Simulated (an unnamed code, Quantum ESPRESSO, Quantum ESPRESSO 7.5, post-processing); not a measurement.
# Pb(111), 5 layers against a metal electrode

How does the Fermi level of Pb(111), 5 layers move as charge is added against a counter-electrode?

Method: plane-wave DFT, PBEsol, GBRV ultrasoft pseudopotentials (geometry by the unnamed code with PAW datasets; geometry under PBE), in Quantum ESPRESSO 7.5.

**Measured values to reproduce.**

“Anisotropic work function of elemental crystals” (2019, arxiv:1902.07811) quotes from earlier work for Pb (polycrystalline sample, no single face): work function, loosely compared (polycrystalline sample, no single face) 4.25 eV.

Report form: the programs' logs are mostly left out.

### Step 1. Set-up

The cell holds 5 atoms: 5 Pb. Its edges and angles: a = 3.500 Å, b = 3.500 Å, c = 26.432 Å, α = 90.0°, β = 90.0°, γ = 60.0°. It derives from Pb. Vacuum lies along c.

### Step 2. Relaxation with the unnamed code

The geometry comes first, from a plane-wave PAW code, so that the later runs on this slab share one structure.

input.yaml

```yaml
crystal:
  lattice:
    - [3.5001785669, 0.0, 0.0]
    - [1.7500892834, 3.0312435567, 0.0]
    - [0.0, 0.0, 26.43153533]
  atoms:
    - { symbol: Pb, position: [0.6666666667, 0.6666666667, 0.2837519617] }
    - { symbol: Pb, position: [0.0, 0.0, 0.3918759808] }
    - { symbol: Pb, position: [0.3333333333, 0.3333333333, 0.5] }
    - { symbol: Pb, position: [0.6666666667, 0.6666666667, 0.6081240192] }
    - { symbol: Pb, position: [0.0, 0.0, 0.7162480383] }
kpoints:
  mp_grid: { grid: [12, 12, 1] }
hamiltonian:
  xc: pbe
scf:
  occupations: { method: fermi_dirac, width: 0.1 }
  convergence: { dr2_threshold: 1.0e-08 }
efield:
  axis: 3
  dipole_correction: true
  ramp_position: 0.97
  ramp_width: 0.04
relax:
  f_tol: 0.01
  constraints: [{ sites: [0, 1, 2] }]
output:
  write_potential: true
  write_density: true
  volumetric_format: npy
```

The run is started by

```sh
dft run input.yaml --threads 4 --pin off --max-ram 8192MiB --backend cpu --events-out ev --progress --plain --runs-dir out
```

It took 16 s on 4 threads of Arm Neoverse V2, shared host; peak memory 0.66 GiB; 61 s of CPU time.

Step by step:

```
step  energy less that of the first step (eV)  largest force component (eV/Å)
   1                                   0.0000                          0.2186
   2                                  -0.0148                          0.0469
   3                                  -0.0159                          0.0091
   4                                  -0.0160                          0.0007
```

The atoms that moved most (Å):

```
atom     dx     dy     dz  length
 Pb4  0.000  0.000  0.180   0.180
 Pb5  0.000  0.000  0.155   0.155
```

The relaxation lowers the energy by 3 meV an atom. Held were the atoms numbered 1, 2 and 3; the forces quoted are those on the free ones.

Numbers from this step:

| Quantity | Value |
| --- | --- |
| free energy | -59531.6947 eV |
| energy at zero smearing | -59531.6415 eV |
| smearing term TS | 0.1065 eV |
| Fermi energy | 4.260 eV |
| symmetry operations | 6 |
| work function of the upper face | 3.730 eV |
| work function of the lower face | 3.727 eV |
| dipole along the normal | -1.61e-4 e·Å |

### Step 3. Self-consistent run: charge -0.0318 e

ESM with bc3 puts vacuum below and a metal electrode at the cell's upper end, z = c/2, which holds the counter charge and sets the zero of potential. tot_charge counts missing electrons, so a negative value adds electrons. The energies and forces that the log prints for charged cells are not used here.

Level of this step: plane-wave DFT, PBEsol, GBRV ultrasoft pseudopotentials (Quantum ESPRESSO 7.5).

q0.in

```
&control
  prefix = 'q0'
  outdir = './out'
  pseudo_dir = './pseudo'
  calculation = 'scf'
  tprnfor = .true.
/
&system
  ibrav = 0
  nat = 5
  ntyp = 1
  ecutwfc = 40
  ecutrho = 200
  occupations = 'smearing'
  smearing = 'mv'
  degauss = 0.02
  assume_isolated = 'esm'
  esm_bc = 'bc3'
  tot_charge = -0.0318
/
&electrons
  conv_thr = 1e-08
  mixing_beta = 0.4
  electron_maxstep = 120
  mixing_mode = 'local-TF'
/
ATOMIC_SPECIES
  Pb  207.2000  pb_pbesol_v1.uspp.F.UPF
CELL_PARAMETERS angstrom
  3.50017856689006 0.00000000002887 0.00000000000000
  1.75008928342003 3.03124355672304 0.00000000000000
  0.00000000000000 0.00000000000000 26.43153533000000
ATOMIC_POSITIONS crystal
  Pb  0.666666666667 0.666666666667 -0.200258185004
  Pb  0.000000000000 0.000000000000 -0.092134165904
  Pb  0.333333333333 0.333333333333 0.015989853296
  Pb  0.666666666667 0.666666666667 0.130911164946
  Pb  0.000000000000 -0.000000000000 0.238091779894
K_POINTS automatic
  12 12 1 0 0 0
```

The run is started by

```sh
OMP_NUM_THREADS=1 mpirun -n 4 pw.x -nk 4 -in q0.in > q0.out
```

This step gave:

- Fermi energy: -1.131 eV
- vacuum line at the lower end of the cell, over the Fermi level: 3.826 eV
- slope of the potential above: -0.5414 eV/Å
- vacuum line at the upper end of the cell, over the Fermi level: 1.131 eV

The potential energy, planar mean oscillates, so the rows of the table below give means over windows of 2.94 Å about each position, cut where the curve ends. Its maxima inside the range that stand out by 2 % of the span (Å: eV): -3.9: 1.35, -1.1: 1.27, 2.0: 1.85, 4.8: 1.22, 8.6: 3.34. Its minima: -5.3: -16.1, -2.5: -16.1, 0.5: -16.1, 3.4: -16.1, 6.3: -16.0.

Electrostatic potential energy of an electron; zero at the Fermi level. Table of potential energy, planar mean by z; means over each step:

```
 z (Å)  potential energy, planar mean (eV)
-11.69                                3.83
 -8.75                                3.77
 -5.81                               -5.69
 -2.87                               -6.28
  0.07                               -6.29
  3.01                               -6.08
  5.95                               -6.28
  8.89                                2.91
 11.83                                1.92
```

The run needed 30 iterations to bring the estimated error under 1e-08 Ry.

Inside the slab this potential holds the local part of the pseudopotentials, which can be repulsive at the nuclei; only its value in the vacuum has a meaning of its own.

Gauss's law asks for a slope of 180.95 q/A = -0.542 eV/Å in the gap; the run gives -0.541.

### Step 4. SCF with pw.x: charge -0.0159 e

The charge is stepped; where the run before has converged, its density is the start.

q1.in is the input of step 3 with these lines changed:

```diff
@@ -1,3 +1,3 @@
 &control
-  prefix = 'q0'
+  prefix = 'q1'
   outdir = './out'
@@ -18,3 +18,3 @@
   esm_bc = 'bc3'
-  tot_charge = -0.0318
+  tot_charge = -0.0159
 /
@@ -25,2 +25,3 @@
   mixing_mode = 'local-TF'
+  startingpot = 'file'
 /
```

The run is started by

```sh
cp -r out/q0.save out/q1.save
OMP_NUM_THREADS=1 mpirun -n 4 pw.x -nk 4 -in q1.in > q1.out
```

This step gave:

```
Fermi energy                                                   : -2.446 eV
vacuum line at the lower end of the cell, over the Fermi level : 3.809 eV
slope of the potential above                                   : -0.2707 eV/Å
vacuum line at the upper end of the cell, over the Fermi level : 2.446 eV
```

The electrode's potential over the Fermi level goes from 1.131 to 2.446 eV, the far face's from 3.826 to 3.809 eV.

### Step 5. SCF with pw.x

q2.in is the input of step 4 with these lines changed:

```diff
@@ -1,3 +1,3 @@
 &control
-  prefix = 'q1'
+  prefix = 'q2'
   outdir = './out'
@@ -18,3 +18,3 @@
   esm_bc = 'bc3'
-  tot_charge = -0.0159
+  tot_charge = 0.0
 /
```

The run is started by

```sh
cp -r out/q1.save out/q2.save
OMP_NUM_THREADS=1 mpirun -n 4 pw.x -nk 4 -in q2.in > q2.out
```

Numbers from this step:

| Property | Result |
| --- | --- |
| Fermi energy | -3.807 eV |
| vacuum line at the lower end of the cell, over the Fermi level | 3.794 eV |
| slope of the potential above | 1.06e-4 eV/Å |
| vacuum line at the upper end of the cell, over the Fermi level | 3.807 eV |

The run needed 33 iterations to bring the estimated error under 1e-08 Ry.

The electrode's potential over the Fermi level goes from 2.446 to 3.807 eV, the far face's from 3.809 to 3.794 eV.

### Step 6. Ground state: charge 0.0159 e

q3.in is the input of step 5 with these lines changed:

```diff
@@ -1,3 +1,3 @@
 &control
-  prefix = 'q2'
+  prefix = 'q3'
   outdir = './out'
@@ -18,3 +18,3 @@
   esm_bc = 'bc3'
-  tot_charge = 0.0
+  tot_charge = 0.0159
 /
```

The run is started by

```sh
cp -r out/q2.save out/q3.save
OMP_NUM_THREADS=1 mpirun -n 4 pw.x -nk 4 -in q3.in > q3.out
```

Numbers from this step:

- Fermi energy: -5.200 eV
- vacuum line at the lower end of the cell, over the Fermi level: 3.783 eV
- slope of the potential above: 0.2710 eV/Å
- vacuum line at the upper end of the cell, over the Fermi level: 5.200 eV

The electrode's potential over the Fermi level goes from 3.807 to 5.200 eV, the far face's from 3.794 to 3.783 eV.

### Step 7. Ground state: charge 0.0318 e

q4.in is the input of step 6 with these lines changed:

```diff
@@ -1,3 +1,3 @@
 &control
-  prefix = 'q3'
+  prefix = 'q4'
   outdir = './out'
@@ -18,3 +18,3 @@
   esm_bc = 'bc3'
-  tot_charge = 0.0159
+  tot_charge = 0.0318
 /
```

The run is started by

```sh
cp -r out/q3.save out/q4.save
OMP_NUM_THREADS=1 mpirun -n 4 pw.x -nk 4 -in q4.in > q4.out
```

This step gave:

```
Fermi energy                                                   : -6.618 eV
vacuum line at the lower end of the cell, over the Fermi level : 3.776 eV
slope of the potential above                                   : 0.5419 eV/Å
vacuum line at the upper end of the cell, over the Fermi level : 6.618 eV
```

The electrode's potential over the Fermi level goes from 5.200 to 6.618 eV, the far face's from 3.783 to 3.776 eV.

### Step 8. Self-consistent run: charge 0.0637 e

q5.in is the input of step 7 with these lines changed:

```diff
@@ -1,3 +1,3 @@
 &control
-  prefix = 'q4'
+  prefix = 'q5'
   outdir = './out'
@@ -18,3 +18,3 @@
   esm_bc = 'bc3'
-  tot_charge = 0.0318
+  tot_charge = 0.0637
 /
```

The run is started by

```sh
cp -r out/q4.save out/q5.save
OMP_NUM_THREADS=1 mpirun -n 4 pw.x -nk 4 -in q5.in > q5.out
```

Read from the output:

| Property | Result |
| --- | --- |
| Fermi energy | -9.517 eV |
| vacuum line at the lower end of the cell, over the Fermi level | 3.752 eV |
| slope of the potential above | 1.085 eV/Å |
| vacuum line at the upper end of the cell, over the Fermi level | 9.516 eV |

The electrode's potential over the Fermi level goes from 6.618 to 9.516 eV, the far face's from 3.776 to 3.752 eV.

Gauss's law asks for a slope of 180.95 q/A = 1.086 eV/Å in the gap; the run gives 1.085.

Each curve counts from the Fermi level of its own run.

The potential energy (potential at -0.0318 e) oscillates, so the rows of the table below give means over windows of 2.94 Å about each position, cut where the curve ends. Its maxima inside the range that stand out by 2 % of the span (Å: eV): -3.9: 1.35, -1.1: 1.27, 2.0: 1.85, 4.8: 1.22, 8.6: 3.34. Its minima: -5.3: -16.1, -2.5: -16.1, 0.5: -16.1, 3.4: -16.1, 6.3: -16.0.

The runs together. Table of potential energy by z; means over each step:

```
 z (Å)  potential at -0.0318 e (eV)  potential at -0.0159 e (eV)  potential at 0 e (eV)  potential at 0.0159 e (eV)  potential at 0.0318 e (eV)  potential at 0.0637 e (eV)
-11.69                         3.83                         3.81                   3.79                        3.78                        3.78                        3.75
 -8.75                         3.77                         3.75                   3.74                        3.73                        3.72                        3.70
 -5.81                        -5.69                        -5.70                  -5.70                       -5.71                       -5.71                       -5.71
 -2.87                        -6.28                        -6.29                  -6.29                       -6.29                       -6.29                       -6.29
  0.07                        -6.29                        -6.30                  -6.30                       -6.31                       -6.31                       -6.31
  3.01                        -6.08                        -6.08                  -6.08                       -6.08                       -6.08                       -6.08
  5.95                        -6.28                        -6.29                  -6.29                       -6.30                       -6.30                       -6.31
  8.89                         2.91                         3.13                   3.37                        3.63                        3.91                        4.51
 11.83                         1.92                         2.84                   3.81                        4.80                        5.83                        7.93
```

### Step 9. Potential against charge, and the capacitance

Numbers from this step:

* mean capacitance (straight-line fit): 1.717 μF/cm²
* effective gap ε₀/C: 5.157 Å

The electrode's potential less the Fermi level by charge of the slab:

```
charge of the slab (1e13 e/cm²)  electrode's potential less the Fermi level (eV)
                          -3.00                                             1.13
                          -1.50                                             2.45
                           0.00                                             3.81
                           1.50                                             5.20
                           3.00                                             6.62
                           6.00                                             9.52
```

The differential capacitance by charge of the slab:

```
charge of the slab (1e13 e/cm²)  differential capacitance (μF/cm²)
                          -2.25                               1.83
                          -0.75                               1.76
                           0.75                               1.72
                           2.25                               1.69
                           4.50                               1.66
```

### Step 10. Ground state: constant Fermi level -6.0 eV

GC-SCF turns the question round: the Fermi level is set (gcscf_mu, against the electrode) and the charge is found.

mu0.in is the input of step 8 with these lines changed:

```diff
@@ -1,3 +1,3 @@
 &control
-  prefix = 'q5'
+  prefix = 'mu0'
   outdir = './out'
@@ -18,10 +18,14 @@
   esm_bc = 'bc3'
-  tot_charge = 0.0637
+  lgcscf = .true.
+  gcscf_mu = -6.0
+  gcscf_conv_thr = 0.001
 /
 &electrons
-  conv_thr = 1e-08
-  mixing_beta = 0.4
-  electron_maxstep = 120
-  mixing_mode = 'local-TF'
-  startingpot = 'file'
+  conv_thr = 1e-09
+  mixing_beta = 0.2
+  electron_maxstep = 160
+  mixing_mode = 'TF'
+  diagonalization = 'rmm-davidson'
+  diago_rmm_conv = .false.
+  diago_full_acc = .true.
 /
```

The run is started by

```sh
OMP_NUM_THREADS=1 mpirun -n 4 pw.x -nk 4 -in mu0.in > mu0.out
```

Read from the output:

```
Fermi energy                                                   : -6.000 eV
charge found by GC-SCF                                         : 0.02488 e
vacuum line at the lower end of the cell, over the Fermi level : 3.787 eV
slope of the potential above                                   : 0.4240 eV/Å
vacuum line at the upper end of the cell, over the Fermi level : 6.000 eV
```

The potential energy, planar mean oscillates, so the rows of the table below give means over windows of 2.82 Å about each position, cut where the curve ends. Its maxima inside the range that stand out by 2 % of the span (Å: eV): -3.9: 1.35, -1.1: 1.27, 2.0: 1.85, 4.8: 1.21. Its minima: -5.3: -16.1, -2.5: -16.1, 0.5: -16.1, 3.4: -16.0, 6.3: -16.0.

Electrostatic potential energy of an electron; zero at the Fermi level. Table of potential energy, planar mean by z; means over each step:

```
 z (Å)  potential energy, planar mean (eV)
-11.75                                3.79
 -8.93                                3.75
 -6.11                               -5.06
 -3.29                               -6.41
 -0.47                               -6.46
  2.35                               -5.42
  5.17                               -6.52
  7.99                               0.605
 10.81                                4.98
```

Gauss's law asks for a slope of 180.95 q/A = 0.424 eV/Å in the gap; the run gives 0.424.

### Step 11. SCF with pw.x: constant Fermi level -3.5 eV

mu1.in is the input of step 10 with these lines changed:

```diff
@@ -1,3 +1,3 @@
 &control
-  prefix = 'mu0'
+  prefix = 'mu1'
   outdir = './out'
@@ -19,3 +19,3 @@
   lgcscf = .true.
-  gcscf_mu = -6.0
+  gcscf_mu = -3.5
   gcscf_conv_thr = 0.001
```

The run is started by

```sh
OMP_NUM_THREADS=1 mpirun -n 4 pw.x -nk 4 -in mu1.in > mu1.out
```

Read from the output:

| Property | Result |
| --- | --- |
| Fermi energy | -3.500 eV |
| charge found by GC-SCF | -0.003540 e |
| vacuum line at the lower end of the cell, over the Fermi level | 3.803 eV |
| slope of the potential above | -0.06020 eV/Å |
| vacuum line at the upper end of the cell, over the Fermi level | 3.500 eV |

Gauss's law asks for a slope of 180.95 q/A = -0.060 eV/Å in the gap; the run gives -0.060.

(Continued in part 2 of 2.)

[Logs are printed without paths, hosts, clocks, repeated set-up lines and the standing remarks that a program may print on its own settings, such as how far it seeks lower states.]

[Hosts, paths, dates, database ids (printed as entryN), source tags and the programs' standing remarks are cut or masked in the printed files.]

[Maps of the electrostatic potential energy from the unnamed code leave out the sawtooth potential of an applied field or a dipole correction, so their vacuum need not be flat; planar profiles and work functions include it.]
